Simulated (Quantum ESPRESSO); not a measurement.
# HfPbO3 (Pm-3m): what goes wrong in a phonon run

Aim: a sound run on HfPbO3 (Pm-3m), then inputs with one fault each.

Main program and level: Quantum ESPRESSO 7.5; DFT LDA, scalar-relativistic, plane waves, JTH PAW pseudopotentials.

## Step 1: Starting point

The structure is cubic, space group Pm-3m (No. 221). Conventional cell: a = 4.071 Å, b = 4.071 Å, c = 4.071 Å, α = 90.00°, β = 90.00°, γ = 90.00°. Nearest to Hf lie 6 O at 2.04 Å. Pb has 12 O at 2.88 Å nearest. O has 2 Hf at 2.04 Å nearest. Farther neighbours and most contacts between anions are not listed.

Coordinates:

```cif
data_structure
_symmetry_space_group_name_H-M 'Pm-3m'
_symmetry_Int_Tables_number 221
_cell_length_a 4.0714
_cell_length_b 4.0714
_cell_length_c 4.0714
_cell_angle_alpha 90.000
_cell_angle_beta 90.000
_cell_angle_gamma 90.000
_cell_volume 67.49
loop_
_atom_site_label
_atom_site_type_symbol
_atom_site_symmetry_multiplicity
_atom_site_Wyckoff_symbol
_atom_site_fract_x
_atom_site_fract_y
_atom_site_fract_z
_atom_site_occupancy
Hf1 Hf 1 b 0.50000 0.50000 0.50000 1
Pb1 Pb 1 a 0.00000 0.00000 0.00000 1
O1 O 3 c 0.00000 0.50000 0.50000 1
```

## Step 2: Ground state

Perturbation theory inherits every error of the wavefunctions, so the threshold is set near the limit of the arithmetic. With a gap, occupations are fixed, which also allows the response to an electric field.

File scf.in:

```
&control
   calculation = 'scf'
   prefix = 'x'
   outdir = './tmp'
   pseudo_dir = './pseudo'
   tprnfor = .true.
   tstress = .true.
/
&system
   ibrav = 0
   nat = 5
   ntyp = 3
   ecutwfc = 50.0
   ecutrho = 250.0
   occupations = 'fixed'
   nbnd = 24
/
&electrons
   conv_thr = 1.0d-12
   mixing_beta = 0.7
   electron_maxstep = 100
/
ATOMIC_SPECIES
 Hf    178.4900  Hf.upf
 Pb    207.2000  Pb.upf
 O      15.9990  O.upf
CELL_PARAMETERS angstrom
     4.071438623    0.000000000    0.000000000
     0.000000000    4.071438623    0.000000000
     0.000000000    0.000000000    4.071438623
ATOMIC_POSITIONS crystal
 Hf     0.500000000   0.500000000   0.500000000
 Pb     0.000000000   0.000000000   0.000000000
 O      0.000000000   0.500000000   0.500000000
 O      0.500000000   0.000000000   0.500000000
 O      0.500000000   0.500000000   0.000000000
K_POINTS automatic
 6 6 6 0 0 0
```

Run with:

```bash
$ OMP_NUM_THREADS=1 mpirun -n 4 pw.x -nk 4 -in scf.in > scf.out
```

The program printed:

```text
[banners, grids, parts of the stress and lines that vanish by symmetry left out]
Program PWSCF v.7.5
     file Hf.upf: wavefunction(s)  5S 5P 6P 5D 0D renormalized
     file Pb.upf: wavefunction(s)  0S 6P 0P 5D 0D renormalized
[...]
kinetic-energy cutoff     =      50.0000  Ry
     charge density cutoff     =     250.0000  Ry
     scf convergence threshold =      1.0E-12
[...]
Exchange-correlation= SLA PW NOGX NOGC
                           (   1   4   0   0   0   0   0)
[...]
48 Sym. Ops., with inversion, found
[...]
number of k points=    20
[...]
End of self-consistent calculation
[...]
highest occupied, lowest unoccupied level (ev):    10.0583   12.4527
!    total energy              =   -1649.17915985 Ry
[...]
convergence has been achieved in  17 iterations
[...]
atom    1 type  1   force =     0.00000000    0.00000000    0.00000000
     atom    2 type  2   force =     0.00000000    0.00000000    0.00000000
     atom    3 type  3   force =     0.00000000    0.00000000    0.00000000
     atom    4 type  3   force =     0.00000000    0.00000000    0.00000000
     atom    5 type  3   force =     0.00000000    0.00000000    0.00000000
     Total force =     0.000000     Total SCF correction =     0.000000
[...]
total   stress  (Ry/bohr**3)                   (kbar)     P=       -1.10
[...]
XML data file, charge density, pseudopotentials, collected wavefunctions

   JOB DONE.
```

Run time: 15 s. Hardware: 4 MPI ranks of Arm Neoverse V1, shared host; 59 s of CPU time.

Read from the output:

```
volume per atom   : 13.50 Å³
pressure          : -0.1100 GPa
gap on the k-mesh : 2.394 eV
```

The cell stands at -0.11 GPa, close enough for phonons.

## Step 3: Zone-centre response

At q = 0 one unit cell holds all displacements; symmetry groups them into irreducible representations that are solved one by one. The response to a field gives ε∞ and the Born charges, which polar modes need.

File ph.in:

```
phonons
&inputph
   prefix = 'x'
   outdir = './tmp'
   fildyn = 'g.dyn'
   tr2_ph = 1.0d-18
   epsil = .true.
/
0.000000000000 0.000000000000 0.000000000000
```

Run with:

```bash
$ OMP_NUM_THREADS=1 mpirun -n 4 ph.x -nk 4 -in ph.in > ph.out
```

The program printed:

```text
[banners, grids, parts of the stress and lines that vanish by symmetry left out]
[banner, memory and clock lines left out]
Program PHONON v.7.5

     ./tmp/x.save/

     file Hf.upf: wavefunction(s)  5S 5P 6P 5D 0D renormalized
     file Pb.upf: wavefunction(s)  0S 6P 0P 5D 0D renormalized
     file O.upf: wavefunction(s)  0S 2P 0P renormalized

     IMPORTANT: XC functional enforced from input :
     Exchange-correlation= PW
                           (   1   4   0   0   0   0   0)
     Any further DFT definition will be discarded
     Please, verify this is what you really want

     G-vector sticks info

     Reading collected, re-writing distributed wavefunctions in ./tmp/

     Number and degeneracy of irreps per q-point
       N         xq(1)         xq(2)         xq(3)   N irreps
       1   0.000000000   0.000000000   0.000000000       5
        3   3   3   3   3

     Calculation of q =    0.0000000   0.0000000   0.0000000

     phonons

     bravais-lattice index     =            0
     lattice parameter (alat)  =       7.6939  a.u.
     unit-cell volume          =     455.4496 (a.u.)^3
     number of atoms/cell      =            5
     number of atomic types    =            3
     kinetic-energy cut-off    =      50.0000  Ry
     charge density cut-off    =     250.0000  Ry
     convergence threshold     =      1.0E-18
     beta                      =       0.7000
     number of iterations used =            4
     Exchange-correlation= PW
                           (   1   4   0   0   0   0   0)

     celldm(1)=    7.69390  celldm(2)=    0.00000  celldm(3)=    0.00000
     celldm(4)=    0.00000  celldm(5)=    0.00000  celldm(6)=    0.00000

     crystal axes: (cart. coord. in units of alat)
               a(1) = (  1.0000  0.0000  0.0000 )
               a(2) = (  0.0000  1.0000  0.0000 )
               a(3) = (  0.0000  0.0000  1.0000 )

     reciprocal axes: (cart. coord. in units 2 pi/alat)
               b(1) = (  1.0000  0.0000  0.0000 )
               b(2) = (  0.0000  1.0000  0.0000 )
               b(3) = (  0.0000  0.0000  1.0000 )

     Atoms inside the unit cell:

     Cartesian axes

     site n.  atom      mass           positions (alat units)
        1  Hf    178.4900   tau(    1) = (    0.50000    0.50000    0.50000  )
        2  Pb    207.2000   tau(    2) = (    0.00000    0.00000    0.00000  )
        3  O      15.9990   tau(    3) = (    0.00000    0.50000    0.50000  )
        4  O      15.9990   tau(    4) = (    0.50000    0.00000    0.50000  )
        5  O      15.9990   tau(    5) = (    0.50000    0.50000    0.00000  )

     Computing dynamical matrix for
                    q = (   0.0000000   0.0000000   0.0000000 )

     49 Sym.Ops. (with q -> -q+G )

     G cutoff =  374.8640  (  30551 G-vectors)     FFT grid: ( 40, 40, 40)
     G cutoff =  299.8912  (  21823 G-vectors)  smooth grid: ( 36, 36, 36)
     number of k points=    20
                       cart. coord. in units 2pi/alat
        k(    1) = (   0.0000000   0.0000000   0.0000000), wk =   0.0092593
        k(    2) = (   0.0000000   0.0000000   0.1666667), wk =   0.0555556
        k(    3) = (   0.0000000   0.0000000   0.3333333), wk =   0.0555556
        [... further k-points left out ...]

     PseudoPot. # 1 for Hf read from file:
     ./pseudo/Hf.upf
     Pseudo is Projector augmented-wave + core cor, Zval = 12.0
     Shape of augmentation charge: SINC**2

     PseudoPot. # 2 for Pb read from file:
     ./pseudo/Pb.upf
     Pseudo is Projector augmented-wave + core cor, Zval = 14.0
     Shape of augmentation charge: BESSEL

     PseudoPot. # 3 for O  read from file:
     ./pseudo/O.upf
     Pseudo is Projector augmented-wave + core cor, Zval =  6.0
     Shape of augmentation charge: SINC**2

     Mode symmetry, O_h (m-3m)  point group:

     Electric field:
     Dielectric constant
     Born effective charges as d Force / d E

     Atomic displacements:
     There are    5 irreducible representations

     Representation     1      3 modes -  To be done

     Representation     2      3 modes -  To be done

     Representation     3      3 modes -  To be done

     Representation     4      3 modes -  To be done

     Representation     5      3 modes -  To be done

     Alpha used in Ewald sum =   2.3000

     Electric Fields Calculation

      iter #   1   av.it.:  12.7
      thresh= 1.000E-02 alpha_mix =  0.700 |ddv_scf|^2 =  7.335E-08

      [... iterations left out ...]
      iter #   9   av.it.:  22.9
      thresh= 1.020E-10 alpha_mix =  0.700 |ddv_scf|^2 =  1.974E-20

     End of electric fields calculation

          Dielectric constant in cartesian axis

          (       6.758611965       0.000000000       0.000000000 )
          (       0.000000000       6.758611965       0.000000000 )
          (       0.000000000       0.000000000       6.758611965 )

          Effective charges (d Force / dE) in cartesian axis without acoustic sum rule applied (asr)

           atom    1  Hf    Mean Z*:        5.66549
      Ex  (        5.66549        0.00000        0.00000 )
      Ey  (        0.00000        5.66549        0.00000 )
      Ez  (        0.00000        0.00000        5.66549 )
           atom    2  Pb    Mean Z*:        3.90152
      Ex  (        3.90152        0.00000        0.00000 )
      Ey  (        0.00000        3.90152        0.00000 )
      Ez  (        0.00000        0.00000        3.90152 )
           atom    3  O     Mean Z*:       -3.20684
      Ex  (       -4.58350        0.00000        0.00000 )
      Ey  (        0.00000       -2.51851        0.00000 )
      Ez  (        0.00000        0.00000       -2.51851 )
           atom    4  O     Mean Z*:       -3.20684
      Ex  (       -2.51851        0.00000        0.00000 )
      Ey  (        0.00000       -4.58350        0.00000 )
      Ez  (        0.00000        0.00000       -2.51851 )
           atom    5  O     Mean Z*:       -3.20684
      Ex  (       -2.51851        0.00000        0.00000 )
      Ey  (        0.00000       -2.51851        0.00000 )
      Ez  (        0.00000        0.00000       -4.58350 )

          Effective charges Sum: Mean:       -0.05351
             -0.05351        0.00000        0.00000
              0.00000       -0.05351        0.00000
              0.00000        0.00000       -0.05351

          Effective charges (d Force / dE) in cartesian axis with asr applied:
           atom    1  Hf    Mean Z*:        5.67620
      E*x (        5.67620        0.00000        0.00000 )
      E*y (        0.00000        5.67620        0.00000 )
      E*z (        0.00000        0.00000        5.67620 )
           atom    2  Pb    Mean Z*:        3.91222
      E*x (        3.91222        0.00000        0.00000 )
      E*y (        0.00000        3.91222        0.00000 )
      E*z (        0.00000        0.00000        3.91222 )
           atom    3  O     Mean Z*:       -3.19614
      E*x (       -4.57280        0.00000        0.00000 )
      E*y (        0.00000       -2.50781        0.00000 )
      E*z (        0.00000        0.00000       -2.50781 )
           atom    4  O     Mean Z*:       -3.19614
      E*x (       -2.50781        0.00000        0.00000 )
      E*y (        0.00000       -4.57280        0.00000 )
      E*z (        0.00000        0.00000       -2.50781 )
           atom    5  O     Mean Z*:       -3.19614
      E*x (       -2.50781        0.00000        0.00000 )
      E*y (        0.00000       -2.50781        0.00000 )
      E*z (        0.00000        0.00000       -4.57280 )

     Representation #   1 modes #   1   2   3

     Self-consistent Calculation

      iter #   1   av.it.:  12.3
      thresh= 1.000E-02 alpha_mix =  0.700 |ddv_scf|^2 =  8.151E-07

      [... iterations left out ...]
      iter #   8   av.it.:  23.6
      thresh= 6.770E-10 alpha_mix =  0.700 |ddv_scf|^2 =  1.630E-19

     End of self-consistent calculation

     Convergence has been achieved

     Representation #   2 modes #   4   5   6

     Self-consistent Calculation

      iter #   1   av.it.:  12.4
      thresh= 1.000E-02 alpha_mix =  0.700 |ddv_scf|^2 =  2.391E-06

      [... iterations left out ...]
      iter #   9   av.it.:  22.9
      thresh= 3.006E-10 alpha_mix =  0.700 |ddv_scf|^2 =  9.180E-19

     End of self-consistent calculation

     Convergence has been achieved

     Representation #   3 modes #   7   8   9

     Self-consistent Calculation

      iter #   1   av.it.:  11.7
      thresh= 1.000E-02 alpha_mix =  0.700 |ddv_scf|^2 =  1.238E-06

      [... iterations left out ...]
      iter #   9   av.it.:  22.3
      thresh= 1.667E-10 alpha_mix =  0.700 |ddv_scf|^2 =  2.172E-20

     End of self-consistent calculation

     Convergence has been achieved

     Representation #   4 modes #  10  11  12

     Self-consistent Calculation

      iter #   1   av.it.:  11.7
      thresh= 1.000E-02 alpha_mix =  0.700 |ddv_scf|^2 =  8.764E-07

      [... iterations left out ...]
      iter #   8   av.it.:  23.0
      thresh= 2.384E-10 alpha_mix =  0.700 |ddv_scf|^2 =  1.581E-19

     End of self-consistent calculation

     Convergence has been achieved

     Representation #   5 modes #  13  14  15

     Self-consistent Calculation

      iter #   1   av.it.:  11.7
      thresh= 1.000E-02 alpha_mix =  0.700 |ddv_scf|^2 =  3.226E-07

      [... iterations left out ...]
      iter #   7   av.it.:  24.9
      thresh= 1.220E-10 alpha_mix =  0.700 |ddv_scf|^2 =  4.205E-21

     End of self-consistent calculation

     Convergence has been achieved

     Number of q in the star =    1
     List of q in the star:
          1   0.000000000   0.000000000   0.000000000

          Dielectric constant in cartesian axis

          (       6.758611965       0.000000000       0.000000000 )
          (       0.000000000       6.758611965       0.000000000 )
          (       0.000000000       0.000000000       6.758611965 )

          Effective charges (d Force / dE) in cartesian axis without acoustic sum rule applied (asr)

           atom    1  Hf    Mean Z*:        5.66549
      Ex  (        5.66549        0.00000        0.00000 )
      Ey  (        0.00000        5.66549        0.00000 )
      Ez  (        0.00000        0.00000        5.66549 )
           atom    2  Pb    Mean Z*:        3.90152
      Ex  (        3.90152        0.00000        0.00000 )
      Ey  (        0.00000        3.90152        0.00000 )
      Ez  (        0.00000        0.00000        3.90152 )
           atom    3  O     Mean Z*:       -3.20684
      Ex  (       -4.58350        0.00000        0.00000 )
      Ey  (        0.00000       -2.51851        0.00000 )
      Ez  (        0.00000        0.00000       -2.51851 )
           atom    4  O     Mean Z*:       -3.20684
      Ex  (       -2.51851        0.00000        0.00000 )
      Ey  (        0.00000       -4.58350        0.00000 )
      Ez  (        0.00000        0.00000       -2.51851 )
           atom    5  O     Mean Z*:       -3.20684
      Ex  (       -2.51851        0.00000        0.00000 )
      Ey  (        0.00000       -2.51851        0.00000 )
      Ez  (        0.00000        0.00000       -4.58350 )

          Effective charges Sum: Mean:       -0.05351
             -0.05351        0.00000        0.00000
              0.00000       -0.05351        0.00000
              0.00000        0.00000       -0.05351

          Effective charges (d Force / dE) in cartesian axis with asr applied:
           atom    1  Hf    Mean Z*:        5.67620
      E*x (        5.67620        0.00000        0.00000 )
      E*y (        0.00000        5.67620        0.00000 )
      E*z (        0.00000        0.00000        5.67620 )
           atom    2  Pb    Mean Z*:        3.91222
      E*x (        3.91222        0.00000        0.00000 )
      E*y (        0.00000        3.91222        0.00000 )
      E*z (        0.00000        0.00000        3.91222 )
           atom    3  O     Mean Z*:       -3.19614
      E*x (       -4.57280        0.00000        0.00000 )
      E*y (        0.00000       -2.50781        0.00000 )
      E*z (        0.00000        0.00000       -2.50781 )
           atom    4  O     Mean Z*:       -3.19614
      E*x (       -2.50781        0.00000        0.00000 )
      E*y (        0.00000       -4.57280        0.00000 )
      E*z (        0.00000        0.00000       -2.50781 )
           atom    5  O     Mean Z*:       -3.19614
      E*x (       -2.50781        0.00000        0.00000 )
      E*y (        0.00000       -2.50781        0.00000 )
      E*z (        0.00000        0.00000       -4.57280 )

     Diagonalizing the dynamical matrix

     q = (    0.000000000   0.000000000   0.000000000 )

 **************************************************************************
     freq (    1) =      -3.644558 [THz] =    -121.569361 [cm-1]
     freq (    2) =      -3.644558 [THz] =    -121.569361 [cm-1]
     freq (    3) =      -3.644558 [THz] =    -121.569361 [cm-1]
     freq (    4) =       0.020369 [THz] =       0.679423 [cm-1]
     freq (    5) =       0.020369 [THz] =       0.679423 [cm-1]
     freq (    6) =       0.020369 [THz] =       0.679423 [cm-1]
     freq (    7) =       3.084951 [THz] =     102.902883 [cm-1]
     freq (    8) =       3.084951 [THz] =     102.902883 [cm-1]
     freq (    9) =       3.084951 [THz] =     102.902883 [cm-1]
     freq (   10) =       4.385887 [THz] =     146.297442 [cm-1]
     freq (   11) =       4.385887 [THz] =     146.297442 [cm-1]
     freq (   12) =       4.385887 [THz] =     146.297442 [cm-1]
     freq (   13) =      18.279697 [THz] =     609.745059 [cm-1]
     freq (   14) =      18.279697 [THz] =     609.745059 [cm-1]
     freq (   15) =      18.279697 [THz] =     609.745059 [cm-1]
 **************************************************************************

     Mode symmetry, O_h (m-3m)  point group:

     freq (   1-   3) =       -121.6  [cm-1]   --> T_1u G_15  G_4- I
     freq (   4-   6) =          0.7  [cm-1]   --> T_1u G_15  G_4- I
     freq (   7-   9) =        102.9  [cm-1]   --> T_2u G_25  G_5-
     freq (  10-  12) =        146.3  [cm-1]   --> T_1u G_15  G_4- I
     freq (  13-  15) =        609.7  [cm-1]   --> T_1u G_15  G_4- I
```

Elapsed: 11 min, on 4 MPI ranks.

Read from the output:

- miss of the charge sum rule: 0.05351 e
- largest acoustic frequency at the zone centre before the sum rule: 0.68 cm⁻¹
- highest optical zone-centre mode (no LO-TO term): 609.8 cm⁻¹
- lowest optical zone-centre mode: -121.6 cm⁻¹
- mean high-frequency dielectric constant: 6.759
- largest Born charge in size (third of the trace): 5.665 e

[end of part 1 of 2]

[Host names and launcher messages were left out of these logs when they were recorded.]

[Logs are printed without paths, hosts, clocks, repeated set-up lines and the standing remarks that a program may print on its own settings, such as how far it seeks lower states.]

[Hosts, paths, dates, database ids (printed as entryN), source tags and the programs' standing remarks are cut or masked in the printed files.]
